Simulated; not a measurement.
# How BeS absorbs and reflects light, part 2 of 2

What colour and refractive index does BeS have at this level of theory? The cell comes from an older database entry, whose edges can differ from later determinations, mostly by under a per cent.

DFT, PBE, plane-wave PAW, default files, scalar-relativistic, independent-particle optical response without local fields.

So far. Step 2 (Ground state and bands): There is a gap, 3.11 eV on the path, so no carriers' term is needed. The cell is left with a pressure of 1.5 GPa, as it stands unrelaxed at this level.

The database entry behind the starting cell differs from later determinations by our own check (0.1 to 0.3 % short, probably kX units), so it need not match the best structure at ambient conditions.

## Step 3: Spectrum (continued)

From ε follow the optical constants at some laser and lamp lines:

| wavelength (nm) | n | k | R (%) | 1/α |
| --- | --- | --- | --- | --- |
| 800 | 2.44 | 0.000 | 17.5 | over 1 mm |
| 532 | 2.50 | 0.000 | 18.4 | over 1 mm |
| 405 | 2.59 | 0.000 | 19.6 | over 1 mm |
| 365 | 2.65 | 0.000 | 20.4 | over 1 mm |
| 308 | 2.80 | 0.000 | 22.4 | over 1 mm |
| 248 | 3.23 | 0.000 | 27.8 | over 1 mm |
| 193 | 4.30 | 1.733 | 44.7 | 8.9 nm |

Rows near the edge hang on the gap, which this functional as a rule makes too small, and phonon-assisted absorption is left out.

A film 1 µm thick would pass 69 % of daylight and look colourless, dimmed by reflection in transmission (x = 0.314, y = 0.331).

The f-sum over the summed bands holds 6.9 of the cell's 8 electrons outside the frozen cores, 2 of which lie in bands more than 12 eV below the Fermi level, whose transitions come at higher energies. Up to 20 eV the strength has a mean oscillator energy of 8.2 eV, close to the main peak.

## Step 4: Static response with local fields

Perturbation theory gives the static response with local fields and the functional's kernel, and it needs no empty bands.

This step: DFT, PBE, plane-wave PAW, default files, scalar-relativistic, static field response by perturbation theory with local fields.

The input, input.yaml:

```yaml
crystal:
  lattice:
    - [0.0, 2.425, 2.425]
    - [2.425, 0.0, 2.425]
    - [2.425, 2.425, 0.0]
  atoms:
    - { symbol: S, position: [0.75, 0.75, 0.75] }
    - { symbol: Be, position: [0.0, 0.0, 0.0] }
kpoints:
  mp_grid: { grid: [8, 8, 8] }
scf:
  occupations: { method: fixed }
hamiltonian:
  xc: pbe
  pseudopotentials: { kind: paw }
dielectric: {}
```

Launch:

```sh
> dft run input.yaml --threads 2 --pin off --max-ram 5120MiB --backend cpu --events-out ev --progress --plain --runs-dir out
```

Numbers of over 12 decimals in the logs are rounded to 6 here.

The log of the run:

```text
[...]
Crystal: 2 atoms, lattice volume = 28.521 Å³
Basis set: ecut = 420 eV, 537 PW (Γ), exchange–correlation on 48×48×48 points (8 copies of the dense FFT grid, shifted against one another)
Bands: 8, of which v1, the nominal top of the filled ones, is band 4 counted from 1 (3 counted from 0)
Symmetry: 24 space group operations
k-points: 95 of 512 (irreducible under 4 space group operations, time reversal used)
[...]
SCF iter   1: F=—  HF=-996.963699 eV  |F-HF|=—  |Δ(HF+E_count)|=         —  Δρ=7.58e-4  dr2=1.59e-4  ethr=1.77e-3  ⟨swp⟩=4.6  Hψ=5483  notcnv=0  defer=150
[...]
SCF iter   7: F=-996.963258 eV  HF=-996.963258 eV  |F-HF|=2.73e-12  |Δ(HF+E_count)|=  1.49e-10  Δρ=1.14e-7  dr2=4.65e-12  ethr=1.25e-12  ⟨swp⟩=4.9  Hψ=3437  notcnv=0
SCF 1 converged in 7 iterations: F = -996.963258 eV  dr2 = 4.65e-12
[...]
DFPT response loops at Γ: preconditioner auto → none (the input reference at scf.mixing.eps_inf says where Resta's filter doesn't serve); β = 0.50; Broyden in place of MSR1
── the response to a field inside a basis, on 8×8×8 k-points: an SCF that follows is theirs, and a resumed run solves both again ──
Bands: 5, of which v1, the nominal top of the filled ones, is band 4 counted from 1 (3 counted from 0)
k-points: 60 of 512 (irreducible under 6 space group operations, time reversal used)
[...]
Eigensolver: Dense (60 Hₖ)
SCF iter   1: F=—  HF=-996.962999 eV  |F-HF|=—  |Δ(HF+E_count)|=         —  Δρ=4.51e-5  dr2=1.33e-7  ethr=1.00e-1
[...]
SCF iter   2: F=-996.963000 eV  HF=-996.962999 eV  |F-HF|=1.60e-7  |Δ(HF+E_count)|=   4.41e-7  Δρ=2.32e-5  dr2=2.48e-8  ethr=1.66e-9
SCF 1 converged in 2 iterations: F = -996.963000 eV  dr2 = 2.48e-8
[...]
SCF converged after 7 iterations
Free energy (F): -996.963258 eV
[...]
Internal energy: -996.963258 eV  (E = F + TS)
E sigma→0 (E₀):  -996.963258 eV
Fermi energy:    5.339896 eV
[...]
--- Band table (eV; the first three rows and the last of 95) ---
[...]
--- Dielectric response (ions clamped): 3 representative field directions + reference, inside a basis on a mesh of 512 k-points (Σ response iterations 12) ---
  ε∞ (high-frequency dielectric tensor):
        5.271672    -0.000000    -0.000000
       -0.000000     5.271672     0.000000
       -0.000000     0.000000     5.271672
  Born effective charges Z* (e; rows j = field, columns β = displacement):
    site 0:
        -1.60172    0.00000   -0.00000
         0.00000   -1.60172   -0.00000
        -0.00000   -0.00000   -1.60172
    site 1:
         1.60172   -0.00000    0.00000
        -0.00000    1.60172    0.00000
         0.00000    0.00000    1.60172
  Z* charge neutrality: 1.563e-4 e pre-enforcement
  solved inside a basis spanned on kpoints, on 8×8×8 k-points, its susceptibility summed on 12×12×12: ε∞ is read to err by 1.3e-2, Z* by 6.5e-3 e (field_mesh: kpoints solves on kpoints); Z* is corrected for what the basis lacks
```

Run time: 8.5 s. Hardware: 2 threads of Arm Neoverse V1, shared host; peak memory 0.33 GiB.

This step gave:

| Item | Value |
| --- | --- |
| electronic dielectric constant ε∞, mean over x, y and z (by symmetry where fewer were run) | 5.272 |

ε∞ with local fields:

```
5.27 0.00 0.00
0.00 5.27 0.00
0.00 0.00 5.27
```

Diagonal elements. Born, by row:

| atom | Z*xx (e) | Z*yy (e) | Z*zz (e) |
| --- | --- | --- | --- |
| S1 | -1.602 | -1.602 | -1.602 |
| Be2 | 1.602 | 1.602 | 1.602 |

Mean Born charges are S -1.60 and Be +1.60, against formal valences of -2 and +2. They fall short of the ionic values, as in covalent bonds.

## Step 5: What came out

| Item | Value |
| --- | --- |
| gap on the path | 3.11 eV |
| least direct gap on the path | 5.65 eV |
| electronic dielectric constant ε∞, mean over x, y and z (by symmetry where fewer were run) (independent particles) | 5.72 |
| absorption onset, first axis (α over 10⁴ cm⁻¹, or the direct gap if that lies higher) | 5.65 eV |
| main peak of Im epsilon, first axis | 6.94 eV |
| electronic dielectric constant ε∞, mean over x, y and z (by symmetry where fewer were run) (static response with local fields) | 5.27 |

What this shows: At this level (PBE, independent particles) BeS has ε∞ = 5.72 (5.27 with local fields) and n = 2.40 at 1550 nm; absorption sets in near 5.7 eV, and Im ε peaks at 6.9 eV. The gap is indirect (3.11 eV), so absorption without phonons can begin only at the direct gap of 5.65 eV. Lines 0.15 eV wide carry a tail of absorption under the direct gap, past the threshold already at 5.44 eV. Absorption passes 10⁴ cm⁻¹ from the direct gap on, 5.65 eV, in the ultraviolet, so the visible is passed. The f-sum over the summed bands holds 6.9 of the cell's 8 electrons outside the frozen cores, 2 of which lie in bands more than 12 eV below the Fermi level, whose transitions come at higher energies. Up to 20 eV the strength has a mean oscillator energy of 8.2 eV, close to the main peak. A film 1 µm thick would pass 69 % of daylight and look colourless, dimmed by reflection in transmission (x = 0.314, y = 0.331). With local fields and the functional's kernel the static response is 5.27 against 5.72 for independent particles (-8 %). In the base spectrum excitons and phonon-assisted transitions are missing, and so are local fields; PBE gaps are as a rule too small, which pulls the onset down and ε∞ up. In the base run ε includes the program's bounded estimate of what the bands above those summed add. Besides steps told in other documents, this task had 1 step that ran out of time; those not told in a step above aren't shown.

[Logs are printed without paths, hosts, clocks, repeated set-up lines and the standing remarks that a program may print on its own settings, such as how far it seeks lower states.]

[Hosts, paths, dates, database ids (printed as entryN), source tags and the programs' standing remarks are cut or masked in the printed files.]
